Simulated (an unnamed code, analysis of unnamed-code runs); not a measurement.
## V_S (site 1) (+1) in a 52-atom cell of Li9S3N (Pm-3m)

Wanted: the geometry of V_S (site 1) at charge +1 in Li9S3N (Pm-3m), and the states that it brings. We take a cell of 52 host atoms with 1 S taken out.

Main program and level: unnamed code; plane-wave PAW DFT, PBEsol; relaxation and single points of a defect supercell at fixed charge in a uniform background.

## Step 1: The starting structure

The cell holds 51 atoms: 36 Li, 11 S and 4 N. Cell: a = 9.448 Å, b = 9.448 Å, c = 9.448 Å, α = 109.5°, β = 109.5°, γ = 109.5°. It derives from Li9S3N (space group Pm-3m). Nearest the centre at fractional (0.250, 0.500, 0.250): Li4 at 2.48 Å, Li10 at 2.48 Å, Li22 at 2.48 Å, Li18 at 2.48 Å, Li36 at 2.48 Å, Li13 at 2.48 Å, Li30 at 2.48 Å, Li5 at 2.48 Å. The cell carries charge +1.

Screening for the image-charge correction: ε∞ = 4.54, ε0 = 11.18, from a response run on this crystal (DFPT, PBEsol) at that run's own cell.

The cell's shortest repeat is 9.4 Å.

The run is spin-polarised, with the moment locked to 1 μB.

## Step 2: Relaxation, PBEsol

Each atom starts 0.08 Å or so off its site in a random direction: a symmetric start keeps its symmetry, and would miss off-centre moves and Jahn–Teller distortions. Forces are taken at the zone centre alone. The cell holds 1 electron fewer than the neutral one, with a uniform background that keeps it neutral on the whole. The electron count is odd, so at least one spin is unpaired; this run locks the moment at 1 μB.

qp1_M1.relax_smeared/input.yaml

```yaml
crystal:
  lattice:
    - [-5.45472802, 5.45472802, 5.45472802]
    - [5.45472802, -5.45472802, 5.45472802]
    - [5.45472802, 5.45472802, -5.45472802]
  atoms:
    - { symbol: Li, position: [0.0, 0.28303726, 0.5] }
    - { symbol: Li, position: [0.0, 0.78303726, 0.0] }
    - { symbol: Li, position: [0.5, 0.28303726, 0.0] }
    - { symbol: Li, position: [0.5, 0.78303726, 0.5] }
    - { symbol: Li, position: [0.21696274, 0.21696274, 0.21696274] }
    - { symbol: Li, position: [0.21696274, 0.71696274, 0.71696274] }
    - { symbol: Li, position: [0.71696274, 0.21696274, 0.71696274] }
    - { symbol: Li, position: [0.71696274, 0.71696274, 0.21696274] }
    - { symbol: Li, position: [0.28303726, 0.28303726, 0.78303726] }
    - { symbol: Li, position: [0.28303726, 0.78303726, 0.28303726] }
    - { symbol: Li, position: [0.78303726, 0.28303726, 0.28303726] }
    - { symbol: Li, position: [0.78303726, 0.78303726, 0.78303726] }
    - { symbol: Li, position: [0.0, 0.21696274, 0.0] }
    - { symbol: Li, position: [0.0, 0.71696274, 0.5] }
    - { symbol: Li, position: [0.5, 0.21696274, 0.5] }
    - { symbol: Li, position: [0.5, 0.71696274, 0.0] }
    - { symbol: Li, position: [0.21696274, 0.0, 0.0] }
    - { symbol: Li, position: [0.21696274, 0.5, 0.5] }
    - { symbol: Li, position: [0.71696274, 0.0, 0.5] }
    - { symbol: Li, position: [0.71696274, 0.5, 0.0] }
    - { symbol: Li, position: [0.0, 0.0, 0.78303726] }
    - { symbol: Li, position: [0.0, 0.5, 0.28303726] }
    - { symbol: Li, position: [0.5, 0.0, 0.28303726] }
    - { symbol: Li, position: [0.5, 0.5, 0.78303726] }
    - { symbol: Li, position: [0.0, 0.0, 0.5] }
    - { symbol: Li, position: [0.0, 0.5, 0.0] }
    - { symbol: Li, position: [0.5, 0.0, 0.0] }
    - { symbol: Li, position: [0.5, 0.5, 0.5] }
    - { symbol: Li, position: [0.28303726, 0.0, 0.5] }
    - { symbol: Li, position: [0.28303726, 0.5, 0.0] }
    - { symbol: Li, position: [0.78303726, 0.0, 0.0] }
    - { symbol: Li, position: [0.78303726, 0.5, 0.5] }
    - { symbol: Li, position: [0.0, 0.0, 0.21696274] }
    - { symbol: Li, position: [0.0, 0.5, 0.71696274] }
    - { symbol: Li, position: [0.5, 0.0, 0.71696274] }
    - { symbol: Li, position: [0.5, 0.5, 0.21696274] }
    - { symbol: S, position: [0.25, 0.25, 0.5] }
    - { symbol: S, position: [0.25, 0.75, 0.0] }
    - { symbol: S, position: [0.75, 0.25, 0.0] }
    - { symbol: S, position: [0.75, 0.75, 0.5] }
    - { symbol: S, position: [0.0, 0.25, 0.75] }
    - { symbol: S, position: [0.0, 0.75, 0.25] }
    - { symbol: S, position: [0.5, 0.25, 0.25] }
    - { symbol: S, position: [0.5, 0.75, 0.75] }
    - { symbol: S, position: [0.25, 0.0, 0.75] }
    - { symbol: S, position: [0.25, 0.5, 0.25] }
    - { symbol: S, position: [0.75, 0.0, 0.25] }
    - { symbol: S, position: [0.75, 0.5, 0.75] }
    - { symbol: "N", position: [0.0, 0.0, 0.0] }
    - { symbol: "N", position: [0.0, 0.5, 0.5] }
    - { symbol: "N", position: [0.5, 0.0, 0.5] }
    - { symbol: "N", position: [0.5, 0.5, 0.0] }
  supercell: [1, 1, 1]
  defects: [{ vacancy: 45 }]
total_charge: 1
basis:
  ecutwfc: 420
  xc_grid: 2
hamiltonian:
  xc: pbesol
kpoints:
  mp_grid: { grid: [1, 1, 1] }
magnetization:
  spin_polarized: true
  initial_magnetization: 1
  spin_locking: { lock_magnetization: hard }
scf:
  occupations: { method: fermi_dirac, width: 0.01 }
  max_iter: 100
output:
  forces: true
  charged_corrections: { epsilon: 4.54, static_epsilon: 11.18 }
relax:
  f_tol: 0.01
  max_steps: 80
  random_displacement: { amplitude: 0.08, seed: 7 }
checkpoint:
  write: "../qp1_M1.relax_smeared.run"
  compress: false
  write_wavefunctions: true
  write_every: 100000
```

The run is started by

```bash
$ dft run input.yaml --threads 4 --pin off --max-ram 7536MiB --backend cpu --events-out ev --progress --plain --runs-dir out
```

Numbers of over 12 decimals in the logs are rounded to 6 here.

Output:

```text
[... repeated set-up lines and file paths are left out, and long positions are rounded to six places ...]
Engine: dft, x86_64-unknown-linux-gnu
Pseudopotentials: kind: paw
Pseudopotential: Li, paw, valence charge 3, recommended cutoff 420 eV (normal), Li.paw
Pseudopotential: S, paw, valence charge 6, recommended cutoff 420 eV (normal), S.paw
Pseudopotential: N, paw, valence charge 5, recommended cutoff 420 eV (normal), N.paw
Functional definition: PBEsol
  exchange = pbesol_x
  correlation = pbesol_c
Crystal: 51 atoms, lattice volume = 649.201 Å³
Basis set: ecut = 420 eV, 12695 PW (Γ), exchange–correlation on 128×128×128 points (8 copies of the dense FFT grid, shifted against one another)
Bands: 148, of which v1, the nominal top of the filled ones, is band 97 counted from 1 (96 counted from 0)
Symmetry: 1 space group operations
k-points: 1
Non-local potential: Li, projectors of the file, l = 0: 3, l = 1: 2, l = 2: 1
Non-local potential: S, projectors of the file, l = 0: 2, l = 1: 2, l = 2: 2
Non-local potential: N, projectors of the file, l = 0: 2, l = 1: 2, l = 2: 1
PAW form: soft (Blöchl's): semilocal exchange-correlation on the pseudo side does not see the compensation charge
PAW frozen core: S, regenerated for the run's functional, and the local potential with it (the file was generated under x = pbe(κ = 0.804, μ = 0.219515), c = pbe(β = 0.066725))
PAW frozen core: N, regenerated for the run's functional, and the local potential with it (the file was generated under x = pbe(κ = 0.804, μ = 0.219515), c = pbe(β = 0.066725))
PAW one-centre angular grid: Li, 110 points (default); XC on 64 Gauss nodes
PAW one-centre angular grid: S, 110 points (default); XC on 64 Gauss nodes
PAW one-centre angular grid: N, 110 points (default); XC on 64 Gauss nodes
Initial density: superposition of atomic densities (chi_scale 0.1, normalization cell, long waves kept (reshape's long-wave potential 0.18 eV rms))
Starting moments: Σ|m| = 1 μB on 51 of 51 sites
Initial wavefunctions: pseudopotential atomic-orbital guess
Functional: x = pbesol(κ = 0.804, μ = 0.123457), c = pbesol(β = 0.046)
SCF iter   1: F=—  HF=-18617.780777 eV  |F-HF|=—  |Δ(HF+E_count)|=         —  Δρ=2.40e-2 (↑2.13e-2 ↓2.40e-2)  dr2=2.87e1  dr2_m=4.71e-2  M=1.000 μB ∫|m|=1.003 μB  β_m=0.30  ethr=3.10e-3  ⟨swp⟩=6.0  Hψ=1296  notcnv=0  defer=64
preconditioner: auto → Resta (q_TF=auto, 2.229 Å⁻¹)  ε∞=3.3  [insulator: Δε(μ)=1.129 eV  Ē_g=10.497 eV  σ=0.010 eV  W_gap=1.00  n_scr=134 (ndim 8)  ℏωp=16.0 eV  f_vac=0.000  D(μ)=0.00/eV (n_scr^D=0)  ε∞_Penn≈3.3]
spin=Collinear: Resta preconditioning applied to the charge; magnetization (m = ρ↑ − ρ↓) channel mixes plain (no charge-response kernel on spin).
SCF iter   2: F=—  HF=-18612.079151 eV  |F-HF|=—  |Δ(HF+E_count)|=    5.70e0  Δρ=1.42e-2 (↑1.20e-2 ↓1.42e-2)  dr2=8.48e0  dr2_m=2.62e-2  M=1.000 μB ∫|m|=1.009 μB  β_m=0.43  ethr=3.10e-3  ⟨swp⟩=2.0  Hψ=478  notcnv=0  defer=88
SCF iter   3: F=—  HF=-18610.019387 eV  |F-HF|=—  |Δ(HF+E_count)|=    2.06e0  Δρ=7.29e-3 (↑6.58e-3 ↓7.29e-3)  dr2=1.76e0  dr2_m=5.97e-3  M=1.000 μB ∫|m|=1.038 μB  β_m=0.63  ethr=3.10e-3  ⟨swp⟩=2.0  Hψ=250  notcnv=0  defer=88
SCF iter   4: F=—  HF=-18609.579776 eV  |F-HF|=—  |Δ(HF+E_count)|=   4.40e-1  Δρ=1.24e-3 (↑1.20e-3 ↓1.24e-3)  dr2=4.85e-2  dr2_m=1.59e-4  M=1.000 μB ∫|m|=1.090 μB  β_m=0.72  ethr=9.10e-4  ⟨swp⟩=2.0  Hψ=451  notcnv=0  defer=93
SCF iter   5: F=—  HF=-18609.591211 eV  |F-HF|=—  |Δ(HF+E_count)|=   1.14e-2  Δρ=9.24e-4 (↑9.24e-4 ↓9.18e-4)  dr2=2.64e-2  dr2_m=2.10e-5  M=1.000 μB ∫|m|=1.099 μB  β_m=0.63  ethr=2.52e-5  ⟨swp⟩=2.5  Hψ=313  notcnv=0  defer=93
SCF iter   6: F=—  HF=-18609.588362 eV  |F-HF|=—  |Δ(HF+E_count)|=   2.85e-3  Δρ=2.78e-4 (↑2.72e-4 ↓2.78e-4)  dr2=2.23e-3  dr2_m=5.72e-6  M=1.000 μB ∫|m|=1.099 μB  β_m=0.72  ethr=1.37e-5  ⟨swp⟩=2.0  Hψ=451  notcnv=0  defer=93
SCF iter   7: F=—  HF=-18609.589233 eV  |F-HF|=—  |Δ(HF+E_count)|=   8.71e-4  Δρ=7.15e-5 (↑6.91e-5 ↓7.15e-5)  dr2=2.07e-4  dr2_m=1.45e-7  M=1.000 μB ∫|m|=1.099 μB  β_m=0.80  ethr=1.16e-6  ⟨swp⟩=2.0  Hψ=308  notcnv=0  defer=93
SCF iter   8: F=—  HF=-18609.589258 eV  |F-HF|=—  |Δ(HF+E_count)|=   2.47e-5  Δρ=3.42e-5 (↑3.42e-5 ↓3.40e-5)  dr2=4.05e-5  dr2_m=2.78e-8  M=1.000 μB ∫|m|=1.099 μB  β_m=0.73  ethr=1.07e-7  ⟨swp⟩=2.0  Hψ=302  notcnv=0  defer=93
SCF iter   9: F=—  HF=-18609.589257 eV  |F-HF|=—  |Δ(HF+E_count)|=   7.82e-7  Δρ=1.65e-5 (↑1.65e-5 ↓1.59e-5)  dr2=1.04e-5  dr2_m=9.88e-9  M=1.000 μB ∫|m|=1.099 μB  β_m=0.65  ethr=2.10e-8  ⟨swp⟩=2.0  Hψ=302  notcnv=0  defer=93
SCF iter  10: F=-18609.589256 eV  HF=-18609.589256 eV  |F-HF|=1.37e-8  |Δ(HF+E_count)|=   1.18e-6  Δρ=2.69e-6 (↑2.69e-6 ↓2.56e-6)  dr2=2.57e-7  dr2_m=3.28e-9  M=1.000 μB ∫|m|=1.099 μB  ethr=1.30e-9  ⟨swp⟩=2.0  Hψ=626  notcnv=0
SCF 1 converged in 10 iterations: F = -18609.589256 eV  dr2 = 2.57e-7
  greatest PAW one-centre occupation: 1.000 electrons in one spin orbital (limit 2), on the Li atom at site 15 (counted from 0), in its partial waves of l = 0
relax step   1: F+E_penalty+E_count = -18609.58925594 eV  Δ(F+E_penalty+E_count) = +0.000e0 eV  max|allowed force component| = 9.999e-1 eV/Å  Δτ_max = 0.0000 Å  (10 SCF iters, dr2 threshold 2.50e-6 eV, accepted)
[... the SCF cycles and remarks between the steps are left out from here to the last step ...]
relax step   2: F+E_penalty+E_count = -18610.50596595 eV  Δ(F+E_penalty+E_count) = -9.167e-1 eV  max|allowed force component| = 4.985e-1 eV/Å  Δτ_max = 0.1953 Å  (6 SCF iters, dr2 threshold 6.25e-5 eV, accepted)
relax step   3: F+E_penalty+E_count = -18610.73851482 eV  Δ(F+E_penalty+E_count) = -2.325e-1 eV  max|allowed force component| = 3.576e-2 eV/Å  Δτ_max = 0.0711 Å  (7 SCF iters, dr2 threshold 1.55e-5 eV, accepted)
SCF iter   1: F=—  HF=-18610.740062 eV  |F-HF|=—  |Δ(HF+E_count)|=         —  Δρ=3.27e-4 (↑2.54e-4 ↓3.27e-4)  dr2=2.24e-3  dr2_m=1.34e-5  M=1.000 μB ∫|m|=1.111 μB  β_m=0.30  ethr=2.37e-5  ⟨swp⟩=5.5  Hψ=737  notcnv=0  defer=92
SCF iter   2: F=—  HF=-18610.739908 eV  |F-HF|=—  |Δ(HF+E_count)|=   1.53e-4  Δρ=2.33e-4 (↑1.77e-4 ↓2.33e-4)  dr2=1.03e-3  dr2_m=7.16e-6  M=1.000 μB ∫|m|=1.111 μB  β_m=0.62  ethr=1.16e-6  ⟨swp⟩=1.0  Hψ=342  notcnv=0  defer=92
SCF iter   3: F=—  HF=-18610.739832 eV  |F-HF|=—  |Δ(HF+E_count)|=   7.64e-5  Δρ=4.72e-5 (↑4.40e-5 ↓4.72e-5)  dr2=6.31e-5  dr2_m=1.40e-7  M=1.000 μB ∫|m|=1.111 μB  β_m=0.60  ethr=5.32e-7  ⟨swp⟩=2.0  Hψ=353  notcnv=0  defer=92
SCF iter   4: F=—  HF=-18610.740166 eV  |F-HF|=—  |Δ(HF+E_count)|=   3.35e-4  Δρ=1.81e-5 (↑1.72e-5 ↓1.81e-5)  dr2=9.48e-6  dr2_m=2.10e-8  M=1.000 μB ∫|m|=1.111 μB  β_m=0.61  ethr=3.27e-8  ⟨swp⟩=2.0  Hψ=303  notcnv=0  defer=92
SCF iter   5: F=—  HF=-18610.740165 eV  |F-HF|=—  |Δ(HF+E_count)|=   9.25e-7  Δρ=4.55e-6 (↑4.34e-6 ↓4.55e-6)  dr2=5.95e-7  dr2_m=1.38e-9  M=1.000 μB ∫|m|=1.111 μB  β_m=0.79  ethr=4.91e-9  ⟨swp⟩=2.0  Hψ=301  notcnv=0  defer=92
SCF iter   6: F=-18610.740165 eV  HF=-18610.740166 eV  |F-HF|=1.54e-8  |Δ(HF+E_count)|=   1.43e-7  Δρ=1.28e-6 (↑1.20e-6 ↓1.28e-6)  dr2=5.07e-8  dr2_m=1.26e-10  M=1.000 μB ∫|m|=1.111 μB  ethr=5.18e-11  ⟨swp⟩=3.0  Hψ=688  notcnv=0
SCF 4 converged in 6 iterations: F = -18610.740165 eV  dr2 = 5.07e-8
relax step   4: F+E_penalty+E_count = -18610.74016549 eV  Δ(F+E_penalty+E_count) = -1.651e-3 eV  max|allowed force component| = 2.455e-3 eV/Å  Δτ_max = 0.0199 Å  (6 SCF iters, accepted)
NSCF: frozen V_eff on 1 k-points
the band table was solved once a step of the walk had ended and its energy, with any forces and stress, was formed, with the checks that follow a solve (1427 applications of the Hamiltonian). They found nothing against the state; [...]
SCF converged after 6 iterations
Stability checked in part: among states of this total moment the steps that led to this state did not find it unstable. No probe was made; neither looks for a lower state of another moment (fixed_total_moment; see scf.lower_state_search)
Magnetization: 1.0000 μB (97.0000 up, 96.0000 down)
Absolute magnetization: 1.1109 μB (∫|ρ↑−ρ↓|, with the PAW one-centre terms)
Spin contamination: 0.0046 ħ² per cell (⟨S²⟩ above its minimum at these occupations)
Per-site moments (μB) at R_I (Å): [(0.00074148, 0.850994), (0.000616959, 0.841115), (0.000740508, 0.851058), [... 48 left out ...]
Free energy (F): -18610.740165 eV
Harris-Foulkes:  -18610.740166 eV  (|F-HF|=1.54e-8)
Internal energy: -18610.740165 eV  (E = F + TS)
E sigma→0 (E₀):  -18610.740165 eV
Fermi energy:    4.416441 (↑ 4.940593, ↓ 4.126760) eV
--- Per-component energies (eV) ---
  E_band       = -3011.027546
  E_kinetic    = 2511.886721
  E_local      = -6680.812235  (includes V_loc(G=0)·N_el)
  E_nonlocal   = -697.533211
  E_hartree    = 2095.479748
  E_xc         = -1694.928588
  E_vxc        = -1784.434666  (∫ρ·V_xc dr)
  E_paw        = -7620.980781  (= ΣΔE_a)
  E_vpaw       = -551.092140  (= ΣTr[D̂ρ^β])
  E_aug_tail   = 0.001183  (compensation charges beyond the density's cutoff)
  E_ewald      = -6524.646841
  E_core_change = 0.793838  (= ΣΔE_core)
  E_smearing   = -0.000000  (= −TS)
  E_closure    = 0.000000  (closes the sum)
  E_deformation_potential = 13.686964  (in the stress; not in F)
  Σ components = -18610.740165   (vs F -18610.740165, Δ=0.00e0)
--- Forces (eV/Å), atoms counted from 1 ---
  atom   1  Li    -0.00077741    -0.00005955    -0.00066846
  atom   2  Li    -0.00072426     0.00070364     0.00030069
  [... 1 atom left out ...]
  atom   4  Li     0.00101881     0.00040968     0.00113558
  atom   5  Li     0.00008322     0.00017725    -0.00040069
  [... 4 atoms left out ...]
  atom  10  Li     0.00044607    -0.00033386     0.00133151
  [... 2 atoms left out ...]
  atom  13  Li    -0.00091242    -0.00093878    -0.00071977
  [... 4 atoms left out ...]
  atom  18  Li     0.00118150     0.00116318    -0.00116028
  [... 3 atoms left out ...]
  atom  22  Li     0.00025038     0.00033878    -0.00051700
  [... 3 atoms left out ...]
  atom  26  Li    -0.00064444     0.00012787     0.00055373
  [... 1 atom left out ...]
  atom  28  Li    -0.00016575     0.00006056     0.00030039
  [... 1 atom left out ...]
  atom  30  Li    -0.00088571    -0.00012822     0.00084977
  [... 5 atoms left out ...]
  atom  36  Li    -0.00061585    -0.00053809     0.00021292
  [... 15 atoms left out ...]
  max |Σ_I F_I| component: 2.12e-5 eV/Å
--- Charged-cell corrections in eV (Makov–Payne, q = +1.000 e, ε = 11.180) ---
  F (periodic)     = -18610.740165  (uncorrected; the corrections below are reported, never added to it)
  E_corr1          = +0.214826  (monopole, q²α_M/2εL)
  F Makov-Payne    = -18610.525340  (F + E_corr1; no measured alignment; for a localised charge, not one spread in a band: unchecked)
  no potential alignment in this run, which stands beside a crystal: run the host's input off dft write-host-input, and read the two finished runs by dft place-levels (neither reads a slab, a wire or a sheet, whose cell leaves a vacuum)
--- Band table (eV) ---
  k-point 0 ↑: bands = ["-41.8204", "-41.8203", "-41.7370", "-41.7368", [... 140 left out ...] "10.8905", "11.0683", "11.0947", "11.1001"]
  k-point 0 ↓: bands = ["-41.8156", "-41.8155", "-41.7265", "-41.7262", [... 140 left out ...] "10.9315", "11.1017", "11.1155", "11.2702"]
--- Relaxed structure (4 steps of the walk, 4 accepted, 0 SCFs on fresh bases) ---
  F+E_penalty+E_count = -18610.74016549 eV   max|allowed force component| = 2.455e-3 eV/Å
  atoms:
    - { symbol: Li, position: [-0.003300, 0.280715, 0.498172] }
    - { symbol: Li, position: [-0.000308, 0.786395, 0.000886] }
    [... 1 atom left out ...]
    - { symbol: Li, position: [0.511000, 0.794326, 0.512026] }
    - { symbol: Li, position: [0.216978, 0.206144, 0.217950] }
    [... 4 atoms left out ...]
    - { symbol: Li, position: [0.280514, 0.794307, 0.281691] }
    [... 2 atoms left out ...]
    - { symbol: Li, position: [-0.013452, 0.206273, -0.012306] }
    [... 4 atoms left out ...]
    - { symbol: Li, position: [0.216859, 0.500302, 0.511791] }
    [... 3 atoms left out ...]
    - { symbol: Li, position: [-0.013750, 0.500267, 0.281564] }
    [... 3 atoms left out ...]
    - { symbol: Li, position: [-0.020197, 0.500318, -0.019082] }
    [... 1 atom left out ...]
    - { symbol: Li, position: [0.517628, 0.500246, 0.518750] }
    [... 1 atom left out ...]
    - { symbol: Li, position: [0.280537, 0.500221, -0.012426] }
    [... 5 atoms left out ...]
    - { symbol: Li, position: [0.511068, 0.500315, 0.218017] }
    [... 15 atoms left out ...]
```

Run time: 17 s. Hardware: 4 threads of Intel Xeon Platinum 8259CL at 2.50GHz (Skylake/Cascade Lake), shared host; peak memory 0.99 GiB; 61 s of CPU time.

Step by step:

```tsv
step	energy less that of the first step (eV)	largest force component (eV/Å)
1	0.0000	0.9999
2	-0.9167	0.4985
3	-1.1493	0.0358
4	-1.1509	0.0025
```

The atoms that moved most (Å, from the sites as typed, ahead of the random displacement, the mean shift of all atoms taken out):

```tsv
atom	dx	dy	dz	length
Li26	0.000	-0.207	0.000	0.207
Li28	0.000	0.207	0.000	0.207
Li22	0.061	-0.075	-0.061	0.114
Li5	-0.061	0.074	-0.060	0.113
Li36	-0.060	0.074	0.061	0.113
Li4	0.060	0.073	0.060	0.112
Li30	-0.060	-0.073	0.060	0.112
Li10	0.060	-0.073	0.059	0.112
```

The largest force component ends at 0.0025 eV/Å, within the tolerance of 0.01 eV/Å. The energy fell by 1.15 eV, counted from the randomly displaced start.

The atoms nearest to the centre after the run:

```tsv
atom	distance (Å)
Li36	2.582
Li5	2.588
Li30	2.590
Li4	2.591
Li18	2.594
Li13	2.595
Li10	2.599
Li22	2.607
```

(Part 1 of 2 ends here.)

[Logs are printed without paths, hosts, clocks, repeated set-up lines and the standing remarks that a program may print on its own settings, such as how far it seeks lower states.]

[Hosts, paths, dates, database ids (printed as entryN), source tags and the programs' standing remarks are cut or masked in the printed files.]

[A defect's name tells the site on which it was built; relaxed atoms can leave that site.]

[For some hosts the program warned that the k-mesh of the response run may be too coarse for force constants and the static dielectric constant; such warnings are not shown here.]
